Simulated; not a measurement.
System: FeSi, space group P2_13.

The structure is cubic, space group P2_13 (No. 198). The conventional cell has a = 4.551 Å, b = 4.551 Å, c = 4.551 Å, α = 90.00°, β = 90.00°, γ = 90.00°. Nearest to Fe lie 7 Si at 2.32 to 2.55 Å. Si has 7 Fe at 2.32 to 2.55 Å nearest. Farther neighbours are not listed.

```cif
data_structure
_symmetry_space_group_name_H-M 'P 1'
_symmetry_Int_Tables_number 1
_cell_length_a 4.5507
_cell_length_b 4.5507
_cell_length_c 4.5507
_cell_angle_alpha 90.000
_cell_angle_beta 90.000
_cell_angle_gamma 90.000
_cell_volume 94.24
loop_
_atom_site_label
_atom_site_type_symbol
_atom_site_fract_x
_atom_site_fract_y
_atom_site_fract_z
_atom_site_occupancy
Fe1 Fe 0.13652 0.13652 0.13652 1
Fe2 Fe 0.36348 0.86348 0.63652 1
Fe3 Fe 0.63652 0.36348 0.86348 1
Fe4 Fe 0.86348 0.63652 0.36348 1
Si5 Si 0.84240 0.84240 0.84240 1
Si6 Si 0.65760 0.15760 0.34240 1
Si7 Si 0.34240 0.65760 0.15760 1
Si8 Si 0.15760 0.34240 0.65760 1
```

Level of theory: PBE; plane-wave spin-polarised DFT, collinear, default PAW files, self-consistent single point. Settings: cutoff 420 eV, 10×10×10 k-mesh, Fermi-Dirac occupations, smearing width 0.15 eV, search for lower states off, initial order ferro ++++, supercell matrix ([1, 0, 0], [0, 1, 0], [0, 0, 1]), start orbitals atoms, starting moments 2.8 2.8 2.8 2.8 0 0 0 0 μB. The run is spin-polarised. Functional: PBE. The cell is a database entry; whether it is the phase that this substance takes at low temperature was not checked, so the results belong to this structure alone. The program's own search for lower states was off in the run that this rests on.

The database entry behind the starting cell differs from later determinations by our own check (an axis about 1.4 % long against later determinations), so it need not match the best structure at ambient conditions.

Q: Give the site moment at this level of theory.

The site moments add up to 2.39 μB, near the cell's 2.28 μB; the space between the atoms is polarised against them. Symmetry leaves 2 kinds of site among the 8 atoms, and equivalent atoms carry values of equal size. Of the site moment by atom, the largest in size is 0.629 μB, on Fe1.

Site moment by atom:

```
atom  site moment (μB)
 Fe1             0.629
 Fe2             0.629
 Fe3             0.629
 Fe4             0.629
 Si5            -0.032
 Si6            -0.032
 Si7            -0.032
 Si8            -0.032
```

Cost of the run (SCF, PBE, spin-polarised, FeSi, 8 atoms, k-mesh 10×10×10, cutoff 420 eV): 46 s of wall time on 4 threads of Arm Neoverse V1, shared host.

[Logs and program files are shortened in this print: banners, set-up blocks, solver, clock and traceback lines can be left out without a mark of their own.]

[Logs are printed without paths, hosts, clocks, repeated set-up lines and the standing remarks that a program may print on its own settings, such as how far it seeks lower states.]

[Hosts, paths, dates, database ids (printed as entryN), source tags and the programs' standing remarks are cut or masked in the printed files.]

[Where a cell is said to come from a database of computed structures, the database is the Materials Project.]
